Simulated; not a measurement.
# How many bands does the GW gap of NaNbO3 (R-3) need?

How do accuracy and time trade against each other in G0W0 on NaNbO3 (R-3)?

Method: G0W0 on LDA, plane waves, PAW.

**1. Starting point**

The structure is trigonal, space group R-3 (No. 148). The conventional cell has a = 5.335 Å, b = 5.335 Å, c = 15.611 Å, α = 90.00°, β = 90.00°, γ = 120.00°. Nearest to Na lie 6 O at 2.37 to 2.46 Å. Nearest to Nb lie 6 O at 1.89 to 2.11 Å. O has 2 Nb at 1.89 to 2.11 Å and 2 Na at 2.37 to 2.46 Å nearest. Farther neighbours and most contacts between anions are not listed.

Geometry: measured cell, ions relaxed with LDA. The runs that relaxed it are not among those shown. The default PAW set here is soft_2. Its files were made with PBE.

**2. 115 empty bands, screening to 54 eV**

Now the one-shot GW correction: screening in the RPA, then the self-energy of the levels asked for.

Contents of input.yaml:

```yaml
crystal:
  lattice:
    - [2.6675, 1.5400818431, 5.2036666667]
    - [-2.6675, 1.5400818431, 5.2036666667]
    - [0.0, -3.0801636861, 5.2036666667]
  atoms:
    - { symbol: Na, position: [0.3582440726, 0.3582440726, 0.3582440726] }
    - { symbol: Na, position: [0.6417559274, 0.6417559274, 0.6417559274] }
    - { symbol: Nb, position: [0.149572231, 0.149572231, 0.149572231] }
    - { symbol: Nb, position: [0.850427769, 0.850427769, 0.850427769] }
    - { symbol: O, position: [0.5598637174, 0.9713129731, 0.1832226027] }
    - { symbol: O, position: [0.1832226027, 0.5598637174, 0.9713129731] }
    - { symbol: O, position: [0.9713129731, 0.1832226027, 0.5598637174] }
    - { symbol: O, position: [0.4401362826, 0.0286870269, 0.8167773973] }
    - { symbol: O, position: [0.8167773973, 0.4401362826, 0.0286870269] }
    - { symbol: O, position: [0.0286870269, 0.8167773973, 0.4401362826] }
kpoints:
  mp_grid: { grid: [4, 4, 4] }
hamiltonian:
  xc: lda
scf:
  occupations: { method: fixed }
gw:
  n_empty_bands: 115
  ecut_chi: 54
  qp_bands: [v3, c3]
  qp_kpoints: band_edges
  screening: { model: contour_deformation }
```

Run with:

```sh
> dft run input.yaml --threads 3 --pin off --max-ram 92160MiB --backend cuda --events-out ev --progress --plain --runs-dir out --devices 1 --max-vram 13GiB
```

Numbers of over 12 decimals in the logs are rounded to 6 here.

Log:

```text
GPUs: using 1 of 1 available (devices: 1).
Engine: dft, x86_64-unknown-linux-gnu
Pseudopotentials: kind: paw
Pseudopotential: Na, paw, valence charge 9, recommended cutoff 420 eV (normal), Na.paw
Pseudopotential: Nb, paw, valence charge 13, recommended cutoff 420 eV (normal), Nb.paw
Pseudopotential: O, paw, valence charge 6, recommended cutoff 420 eV (normal), O.paw
Functional definition: SPW92
  exchange = slater_x
  correlation = pw_c
device memory: the entry about to start is reckoned to put 3.5 GiB on a device that reports 50.6 GiB free (of which the cap on the GPU budget leaves the run 13.0 GiB)
GPU FFT provider: cuFFT
GPU libraries: cuBLAS 13.8.2, cuFFT 12.4.0, cuSOLVER 12.3.4
Crystal: 10 atoms, lattice volume = 128.265 Å³
Basis set: ecut = 420 eV, 2489 PW (Γ)
Bands: 50, of which v1, the nominal top of the filled ones, is band 40 counted from 1 (39 counted from 0)
Symmetry: 6 space group operations
Space group: R-3 (ITA 148), of the structure as read, at distance tolerance 5.0e-5 Å
k-points: 14 of 64
Non-local potential: Na, projectors of the file, l = 0: 3, l = 1: 2, l = 2: 1
Non-local potential: Nb, projectors of the file, l = 0: 3, l = 1: 2, l = 2: 2, l = 3: 1
Non-local potential: O, projectors of the file, l = 0: 2, l = 1: 2, l = 2: 1
PAW form: soft (Blöchl's): semilocal exchange-correlation on the pseudo side does not see the compensation charge
PAW frozen core: Na, regenerated for the run's functional, and the local potential with it (the file was generated under x = pbe(κ = 0.804, μ = 0.219515), c = pbe(β = 0.066725))
PAW frozen core: Nb, regenerated for the run's functional, and the local potential with it (the file was generated under x = pbe(κ = 0.804, μ = 0.219515), c = pbe(β = 0.066725))
PAW frozen core: O, regenerated for the run's functional, and the local potential with it (the file was generated under x = pbe(κ = 0.804, μ = 0.219515), c = pbe(β = 0.066725))
PAW one-centre angular grid: Na, 110 points (default); XC on 64 Gauss nodes
PAW one-centre angular grid: Nb, 590 points (default); XC on 64 Gauss nodes
PAW one-centre angular grid: O, 110 points (default); XC on 64 Gauss nodes
Initial density: superposition of atomic densities (neutral atoms: chi_scale 0, normalization atom), corrected by the library's trained network
Initial wavefunctions: pseudopotential atomic-orbital guess
GPU buffer pool allocated for 91125 grid points (all kernels)
GPU transforms: local potential and band sums: pruned to the plane-wave sphere, on 45×45×45
Functional: x = slater, c = lda
SCF iter   1: F=—  HF=-15160.517853 eV  |F-HF|=—  |Δ(HF+E_count)|=         —  Δρ=1.88e-2  dr2=4.06e-1  ethr=1.77e-3  ⟨swp⟩=5.0  Hψ=2379  notcnv=0  defer=108
preconditioner: auto → Resta (q_TF=auto, 2.522 Å⁻¹)  ε∞=4.2  [insulator: Δε(μ)=3.918 eV  Ē_g=14.257 eV  n_scr=34 (ndim 8)  ℏωp=25.4 eV  f_vac=0.115  ε∞_Penn≈4.2]
SCF iter   2: F=—  HF=-15160.433780 eV  |F-HF|=—  |Δ(HF+E_count)|=   8.41e-2  Δρ=7.57e-3  dr2=6.71e-2  ethr=5.08e-4  ⟨swp⟩=2.0  Hψ=1111  notcnv=0  defer=98
SCF iter   3: F=—  HF=-15160.420375 eV  |F-HF|=—  |Δ(HF+E_count)|=   1.34e-2  Δρ=2.72e-3  dr2=8.53e-3  ethr=8.38e-5  ⟨swp⟩=2.0  Hψ=925  notcnv=0  defer=112
SCF iter   4: F=—  HF=-15160.417909 eV  |F-HF|=—  |Δ(HF+E_count)|=   2.47e-3  Δρ=5.55e-4  dr2=3.73e-4  ethr=1.07e-5  ⟨swp⟩=2.0  Hψ=927  notcnv=0  defer=112
SCF iter   5: F=—  HF=-15160.417857 eV  |F-HF|=—  |Δ(HF+E_count)|=   5.24e-5  Δρ=1.21e-4  dr2=2.49e-5  ethr=4.66e-7  ⟨swp⟩=2.8  Hψ=953  notcnv=0  defer=59
SCF iter   6: F=—  HF=-15160.417861 eV  |F-HF|=—  |Δ(HF+E_count)|=   3.77e-6  Δρ=3.65e-5  dr2=1.60e-6  ethr=3.11e-8  ⟨swp⟩=2.0  Hψ=912  notcnv=0  defer=53
SCF iter   7: F=-15160.417861 eV  HF=-15160.417861 eV  |F-HF|=4.34e-9  |Δ(HF+E_count)|=   1.73e-7  Δρ=4.90e-6  dr2=3.00e-8  ethr=1.25e-10  ⟨swp⟩=8.9  Hψ=2613  notcnv=0
SCF 1 converged in 7 iterations: F = -15160.417861 eV  dr2 = 3.00e-8
  greatest PAW one-centre occupation: 0.999 electrons in one spin orbital (limit 2), on the Na atom at site 1 (counted from 0), in its partial waves of l = 0
device memory: the entry about to start is reckoned to put 4.4 GiB on a device that reports 49.6 GiB free (of which the cap on the GPU budget leaves the run 13.0 GiB)
NSCF: frozen V_eff on 14 k-points
the band table was solved once the SCF had ended and its energy, with any forces and stress, was formed, with the checks that follow a solve (2580 applications of the Hamiltonian). They found nothing against the state; the energy, forces and stress were not computed again (output.eigenvalues in the input reference)
device memory: the entry about to start is reckoned to put 4.0 GiB on a device that reports 50.3 GiB free (of which the cap on the GPU budget leaves the run 13.0 GiB)
NSCF: frozen V_eff on 14 k-points
G₀W₀ screening: q 1/14
[... further progress lines ...]
device memory: the entry about to start is reckoned to put 1.0 GiB on a device that reports 61.4 GiB free (of which the cap on the GPU budget leaves the run 13.0 GiB)
NSCF: frozen V_eff on 1 k-points
device memory: the entry about to start is reckoned to put 1.0 GiB on a device that reports 61.2 GiB free (of which the cap on the GPU budget leaves the run 13.0 GiB)
NSCF: frozen V_eff on 1 k-points
device memory: the entry about to start is reckoned to put 1.0 GiB on a device that reports 61.2 GiB free (of which the cap on the GPU budget leaves the run 13.0 GiB)
NSCF: frozen V_eff on 1 k-points
SCF converged after 7 iterations
Free energy (F): -15160.417861 eV
Harris-Foulkes:  -15160.417861 eV  (|F-HF|=4.34e-9)
Internal energy: -15160.417861 eV  (E = F + TS)
E sigma→0 (E₀):  -15160.417861 eV
Fermi energy:    5.516099 eV
--- Per-component energies (eV) ---
  E_band       = -816.337478
  E_kinetic    = 2077.824492
  E_local      = -6810.773321  (includes V_loc(G=0)·N_el)
  E_nonlocal   = 770.935058
  E_hartree    = 2374.898247
  E_xc         = -861.249282
  E_vxc        = -1085.263614  (∫ρ·V_xc dr)
  E_paw        = -7298.687437  (= ΣΔE_a)
  E_vpaw       = -518.869938  (= ΣTr[D̂ρ^β])
  E_aug_tail   = 0.014990  (compensation charges beyond the density's cutoff)
  E_ewald      = -5415.095306
  E_core_change = 1.714698  (= ΣΔE_core)
  E_smearing   = -0.000000  (= −TS)
  E_closure    = 0.000000  (closes the sum)
  Σ components = -15160.417861   (vs F -15160.417861, Δ=0.00e0)
--- Band table (eV; the first three rows and the last of 14) ---
  k-point 0: bands = [... 36 lower, 5.1226, 5.3739, 5.3739, 5.4291, 10.1656, 10.1669, 10.5516, 10.5516, ... 6 higher]
  k-point 1: bands = [... 36 lower, 5.1082, 5.2212, 5.3976, 5.4650, 9.9043, 10.0251, 10.3304, 10.4863, ... 6 higher]
  k-point 2: bands = [... 36 lower, 5.1385, 5.2407, 5.3858, 5.5123, 9.7072, 9.9797, 10.1539, 10.4662, ... 6 higher]
  k-point 13: bands = [... 36 lower, 5.1398, 5.4091, 5.4153, 5.4153, 9.9622, 10.4435, 10.5495, 10.5495, ... 6 higher]
--- G₀W₀: contour deformation, 6 samples at zero and on the imaginary axis and 1 off it, 64 q-points, 115 empty bands' worth ---
  eigenvalues of the whole cell's RPA ε∞ on this k-mesh (on a slab, of 1 + 4πα/V) = 2.8403, 4.4666, 4.4666; static W/v taken at q = 0 is 0.252687
  bands read: the sum over 155 bands ends inside a degenerate multiplet in 1 slot, whose members it reads at an even weight; the widest, k=13: bands 155 to 156 (counted from 1) at 1/2 each
  gw.qp_kpoints: band_edges: 14 of 14 stored k-points solved, in 1 pass; an edge of the gap read off the rows below is read off those points alone
    ik  band        ε_KS         Σx   Σc(E_QP)       V_xc       Z   E_QP_lin       E_QP  E_QP is
     0    38      5.3739   -25.9050     4.7468   -20.9729  0.7498     5.1880     5.1885  root
     0    39      5.3739   -25.9050     4.7468   -20.9729  0.7498     5.1880     5.1885  root
     0    40      5.4291   -25.6346     4.6878   -20.7493  0.7476     5.2309     5.2315  root
     0    41     10.1656   -13.7563    -4.8718   -20.5836  0.7770    12.1891    12.1210  root
     0    42     10.1669   -13.3484    -4.5684   -19.8007  0.7784    12.1116    12.0508  root
     0    43     10.5516   -14.6179    -4.5482   -21.1536  0.7714    12.6105    12.5391  root
     1    38      5.2212   -25.2843     4.7172   -20.3255  0.7469     4.9786     4.9796  root
     1    39      5.3976   -25.7219     4.7133   -20.8107  0.7490     5.1991     5.1997  root
     1    40      5.4650   -25.9196     4.7527   -20.9728  0.7483     5.2703     5.2709  root
     1    41      9.9043   -13.4041    -4.4151   -19.6954  0.7841    11.8351    11.7805  root
     1    42     10.0251   -13.8396    -4.5896   -20.3619  0.7808    12.0194    11.9579  root
     1    43     10.3304   -14.1282    -4.5961   -20.6773  0.7762    12.3500    12.2833  root
     2    38      5.2407   -25.3673     4.7127   -20.4222  0.7441     5.0074     5.0082  root
     2    39      5.3858   -25.8274     4.6737   -20.9777  0.7499     5.2093     5.2098  root
     2    40      5.5123   -25.9942     4.7705   -21.0271  0.7488     5.3150     5.3156  root
     2    41      9.7072   -13.8490    -4.4321   -20.2058  0.7856    11.6874    11.6318  root
     2    42      9.9797   -13.9065    -4.3717   -20.1680  0.7811    11.9262    11.8696  root
     2    43     10.1539   -13.4515    -4.4857   -19.8310  0.7837    12.1050    12.0477  root
     3    38      5.2703   -25.5029     4.7349   -20.5423  0.7474     5.0438     5.0446  root
     3    39      5.3902   -25.7552     4.7455   -20.8053  0.7480     5.1852     5.1859  root
     3    40      5.4850   -25.7452     4.7111   -20.8424  0.7483     5.2928     5.2933  root
     3    41      9.8251   -13.3191    -4.5130   -19.7203  0.7856    11.7683    11.7132  root
     3    42     10.1521   -14.0962    -4.5325   -20.5645  0.7780    12.1511    12.0878  root
     3    43     10.3265   -14.2029    -4.5483   -20.7058  0.7763    12.3473    12.2811  root
[...]
12    42      9.9379   -13.9643    -4.4922   -20.3843  0.7815    11.9250    11.8656  root
    12    43     10.1694   -14.2311    -4.3787   -20.5157  0.7774    12.1356    12.0752  root
    13    38      5.4091   -25.3360     4.7010   -20.4036  0.7459     5.1768     5.1777  root
    13    39      5.4153   -25.9956     4.7402   -21.0775  0.7504     5.2370     5.2375  root
    13    40      5.4153   -25.9956     4.7402   -21.0775  0.7504     5.2370     5.2375  root
    13    41      9.9622   -13.2855    -4.8058   -20.0063  0.7826    11.9384    11.8773  root
    13    42     10.4435   -13.8498    -4.6674   -20.4197  0.7727    12.4132    12.3460  root
    13    43     10.5495   -14.6979    -4.5062   -21.1953  0.7714    12.6120    12.5407  root
```

Elapsed: 11 s, on 1 × NVIDIA H100 80GB HBM3 (shared by 6 runs) with 3 threads of AMD EPYC 7R13 (Zen 3), shared host; peak memory 1.2 GiB; 17 s of CPU time.

The column dr2 measures how far the density is from self-consistency, as an energy; F and HF (Harris–Foulkes) agree once it is small.

Numbers from this step:

```yaml
bands_summed: 155
rpa_eps_infinity_on_this_mesh_eigenvalues: 2.840, 4.467, 4.467
plane_waves_in_the_screening_matrix: 121
q_points_in_the_mesh: 64
g0w0_gap_on_the_mesh: 6.219 eV
k_of_the_valence_top: 0, -0.5, -0.5
k_of_the_conduction_bottom: 0, -0.5, -0.5
starting_gap_on_the_mesh: 4.129 eV
z_at_the_valence_top: 0.7496
z_at_the_conduction_bottom: 0.7872
least_direct_g0w0_gap_on_the_computed_points: 6.219 eV
```

The gap on the mesh goes from 4.13 eV to 6.22 eV, a correction of +2.09 eV. Between the two edge states, bare exchange in place of the xc potential would open the gap by 11.25 eV, and correlation takes back 9.16 eV.

**3. 326 empty bands, screening to 108 eV**

Another rung: the empty bands reach about as high as the screening cutoff, so the two stay in balance.

Changes to input.yaml since step 2:

```diff
@@ -23,4 +23,4 @@
 gw:
-  n_empty_bands: 115
-  ecut_chi: 54
+  n_empty_bands: 326
+  ecut_chi: 108
   qp_bands: [v3, c3]
```

Log:

```text
GPUs: using 1 of 1 available (devices: 1).
[...]
GPU FFT provider: cuFFT
GPU libraries: cuBLAS 13.8.2, cuFFT 12.4.0, cuSOLVER 12.3.4
Crystal: 10 atoms, lattice volume = 128.265 Å³
Basis set: ecut = 420 eV, 2489 PW (Γ)
Bands: 50, of which v1, the nominal top of the filled ones, is band 40 counted from 1 (39 counted from 0)
Symmetry: 6 space group operations
[...]
k-points: 14 of 64
[...]
GPU buffer pool allocated for 91125 grid points (all kernels)
[...]
SCF iter   1: F=—  HF=-15160.517853 eV  |F-HF|=—  |Δ(HF+E_count)|=         —  Δρ=1.88e-2  dr2=4.06e-1  ethr=1.77e-3  ⟨swp⟩=5.0  Hψ=2379  notcnv=0  defer=108
[...]
SCF iter   7: F=-15160.417861 eV  HF=-15160.417861 eV  |F-HF|=4.34e-9  |Δ(HF+E_count)|=   1.73e-7  Δρ=4.90e-6  dr2=3.00e-8  ethr=1.25e-10  ⟨swp⟩=8.9  Hψ=2613  notcnv=0
SCF 1 converged in 7 iterations: F = -15160.417861 eV  dr2 = 3.00e-8
[...]
NSCF: frozen V_eff on 14 k-points
[...]
G₀W₀ screening: q 1/14
[... further progress lines ...]
[...]
SCF converged after 7 iterations
Free energy (F): -15160.417861 eV
[...]
Internal energy: -15160.417861 eV  (E = F + TS)
E sigma→0 (E₀):  -15160.417861 eV
Fermi energy:    5.516099 eV
[...]
--- Band table (eV; the first three rows and the last of 14) ---
  k-point 0: bands = [... 36 lower, 5.1226, 5.3739, 5.3739, 5.4291, 10.1656, 10.1669, 10.5516, 10.5516, ... 6 higher]
  k-point 1: bands = [... 36 lower, 5.1082, 5.2212, 5.3976, 5.4650, 9.9043, 10.0251, 10.3304, 10.4863, ... 6 higher]
  k-point 2: bands = [... 36 lower, 5.1385, 5.2407, 5.3858, 5.5123, 9.7072, 9.9797, 10.1539, 10.4662, ... 6 higher]
  k-point 13: bands = [... 36 lower, 5.1398, 5.4091, 5.4153, 5.4153, 9.9622, 10.4435, 10.5495, 10.5495, ... 6 higher]
[...]
0    38      5.3739   -25.9050     4.4734   -20.9729  0.7433     4.9119     4.9152  root
     0    39      5.3739   -25.9050     4.4734   -20.9729  0.7433     4.9119     4.9152  root
     0    40      5.4291   -25.6346     4.4361   -20.7493  0.7403     4.9766     4.9798  root
     0    41     10.1656   -13.7563    -5.2706   -20.5836  0.7705    11.7626    11.7222  root
     0    42     10.1669   -13.3484    -4.9475   -19.8007  0.7719    11.7081    11.6717  root
     0    43     10.5516   -14.6179    -4.9461   -21.1536  0.7640    12.1837    12.1412  root
     1    38      5.2212   -25.2843     4.4665   -20.3255  0.7400     4.7248     4.7288  root
     1    39      5.3976   -25.7219     4.4517   -20.8107  0.7421     4.9348     4.9381  root
[...]
13    40      5.4153   -25.9956     4.4658   -21.0775  0.7440     4.9599     4.9631  root
    13    41      9.9622   -13.2855    -5.1949   -20.0063  0.7765    11.5246    11.4881  root
    13    42     10.4435   -13.8498    -5.0482   -20.4197  0.7659    12.0054    11.9652  root
    13    43     10.5495   -14.6979    -4.9040   -21.1953  0.7639    12.1853    12.1429  root
```

It took 30 s on 1 × NVIDIA H100 80GB HBM3 (shared by 6 runs) with 3 threads; peak memory 1.5 GiB.

This step gave:

* bands summed: 366
* RPA ε∞ on this mesh (eigenvalues): 2.843, 4.427, 4.427
* plane waves in the screening matrix: 327
* q-points in the mesh: 64
* G0W0 gap on the mesh: 6.094 eV
* k of the valence top: 0, -0.5, -0.5
* k of the conduction bottom: 0, -0.5, -0.5
* starting gap on the mesh: 4.129 eV
* Z at the valence top: 0.7423
* Z at the conduction bottom: 0.7810
* least direct G0W0 gap on the computed points: 6.094 eV

Against the run with 4×4×4 mesh, 115 empty bands, screening to 54 eV, the gap moves by −0.12 eV.

**4. 703 empty bands, screening to 180 eV**

Changes to input.yaml since step 3:

```diff
@@ -23,4 +23,4 @@
 gw:
-  n_empty_bands: 326
-  ecut_chi: 108
+  n_empty_bands: 703
+  ecut_chi: 180.0
   qp_bands: [v3, c3]
```

Log:

```text
GPUs: using 1 of 1 available (devices: 1).
[...]
GPU FFT provider: cuFFT
GPU libraries: cuBLAS 13.8.2, cuFFT 12.4.0, cuSOLVER 12.3.4
Crystal: 10 atoms, lattice volume = 128.265 Å³
Basis set: ecut = 420 eV, 2489 PW (Γ)
Bands: 50, of which v1, the nominal top of the filled ones, is band 40 counted from 1 (39 counted from 0)
Symmetry: 6 space group operations
[...]
k-points: 14 of 64
[...]
1    39      5.3976   -25.7219     4.2052   -20.8107  0.7378     4.6834     4.6916  root
[...]
13    40      5.4153   -25.9956     4.2109   -21.0775  0.7399     4.7001     4.7081  root
    13    41      9.9622   -13.2855    -5.3899   -20.0063  0.7737    11.3203    11.2931  root
    13    42     10.4435   -13.8498    -5.2508   -20.4197  0.7630    11.7920    11.7626  root
    13    43     10.5495   -14.6979    -5.1305   -21.1953  0.7606    11.9468    11.9165  root
[key lines of the parts left out:]
SCF converged after 7 iterations
Free energy (F): -15160.417861 eV
Fermi energy:    5.516099 eV
```

Wall time 54 s (1 × NVIDIA H100 80GB HBM3 (shared by 6 runs) with 3 threads); peak memory 2.5 GiB.

Numbers from this step:

| Item | Value |
| --- | --- |
| bands summed | 743 |
| RPA ε∞ on this mesh (eigenvalues) | 2.832, 4.402, 4.402 |
| plane waves in the screening matrix | 713 |
| G0W0 gap on the mesh | 6.145 eV |
| k of the valence top | 0, -0.5, -0.5 |
| k of the conduction bottom | 0, -0.5, -0.5 |
| starting gap on the mesh | 4.129 eV |
| least direct G0W0 gap on the computed points | 6.145 eV |

Against the run with 4×4×4 mesh, 326 empty bands, screening to 108 eV, the gap moves by +0.05 eV.

**5. Changing the k mesh: 2×2×2 mesh, 326 empty bands, screening to 108 eV**

Only the mesh changes. It samples the long-range screening, which converges on its own terms. Bands and cutoff differ from the step before, so it is read against an earlier run that matches them.

Changes to input.yaml since step 4:

```diff
@@ -17,3 +17,3 @@
 kpoints:
-  mp_grid: { grid: [4, 4, 4] }
+  mp_grid: { grid: [2, 2, 2] }
 hamiltonian:
@@ -23,4 +23,4 @@
 gw:
-  n_empty_bands: 703
-  ecut_chi: 180.0
+  n_empty_bands: 326
+  ecut_chi: 108
   qp_bands: [v3, c3]
```

Log:

```text
GPUs: using 1 of 1 available (devices: 1).
[...]
concurrent solve slots: 2 of 3 are kept, ahead of what memory takes: no pass of the eigensolver takes more rounds on 2
[...]
GPU FFT provider: cuFFT
GPU libraries: cuBLAS 13.8.2, cuFFT 12.4.0, cuSOLVER 12.3.4
Crystal: 10 atoms, lattice volume = 128.265 Å³
Basis set: ecut = 420 eV, 2489 PW (Γ)
[...]
1    39      5.3936   -25.9375     4.4855   -20.9781  0.7420     4.9162     4.9197  root
[...]
3    40      5.4226   -26.0891     4.5360   -21.0764  0.7429     4.9422     4.9458  root
     3    41      9.9636   -13.2001    -5.2605   -20.0056  0.7753    11.5473    11.5086  root
     3    42     10.4461   -13.8015    -5.0803   -20.4180  0.7658    12.0236    11.9823  root
     3    43     10.5530   -14.6604    -4.9288   -21.1968  0.7640    12.2044    12.1607  root
[key lines of the parts left out:]
SCF converged after 7 iterations
Free energy (F): -15160.375719 eV
Fermi energy:    5.523610 eV
```

Wall time 7 s (1 × NVIDIA H100 80GB HBM3 (shared by 6 runs) with 3 threads); peak memory 1.2 GiB.

This step gave:

- bands summed: 366
- RPA ε∞ on this mesh (eigenvalues): 2.881, 4.563, 4.563
- plane waves in the screening matrix: 327
- G0W0 gap on the mesh: 6.135 eV
- k of the valence top: 0, -0.5, -0.5
- k of the conduction bottom: 0, -0.5, -0.5
- starting gap on the mesh: 4.123 eV
- least direct G0W0 gap on the computed points: 6.135 eV

Against the run with 4×4×4 mesh, 326 empty bands, screening to 108 eV, the gap moves by +0.04 eV.

(Part 1 of 2 ends here.)

[Paths, hosts, dates, memory and timing lines, banners, echoed tables and standing remarks are left out of the program output.]

[Logs are printed without paths, hosts, clocks, repeated set-up lines and the standing remarks that a program may print on its own settings, such as how far it seeks lower states.]

[Runs of the session that timed out or met a known fault of the program may be left out.]

[Cells called generated may have been cut or substituted from an entry of the Crystallography Open Database or the Materials Project.]

[Hosts, paths, dates, database ids (printed as entryN), source tags and the programs' standing remarks are cut or masked in the printed files.]
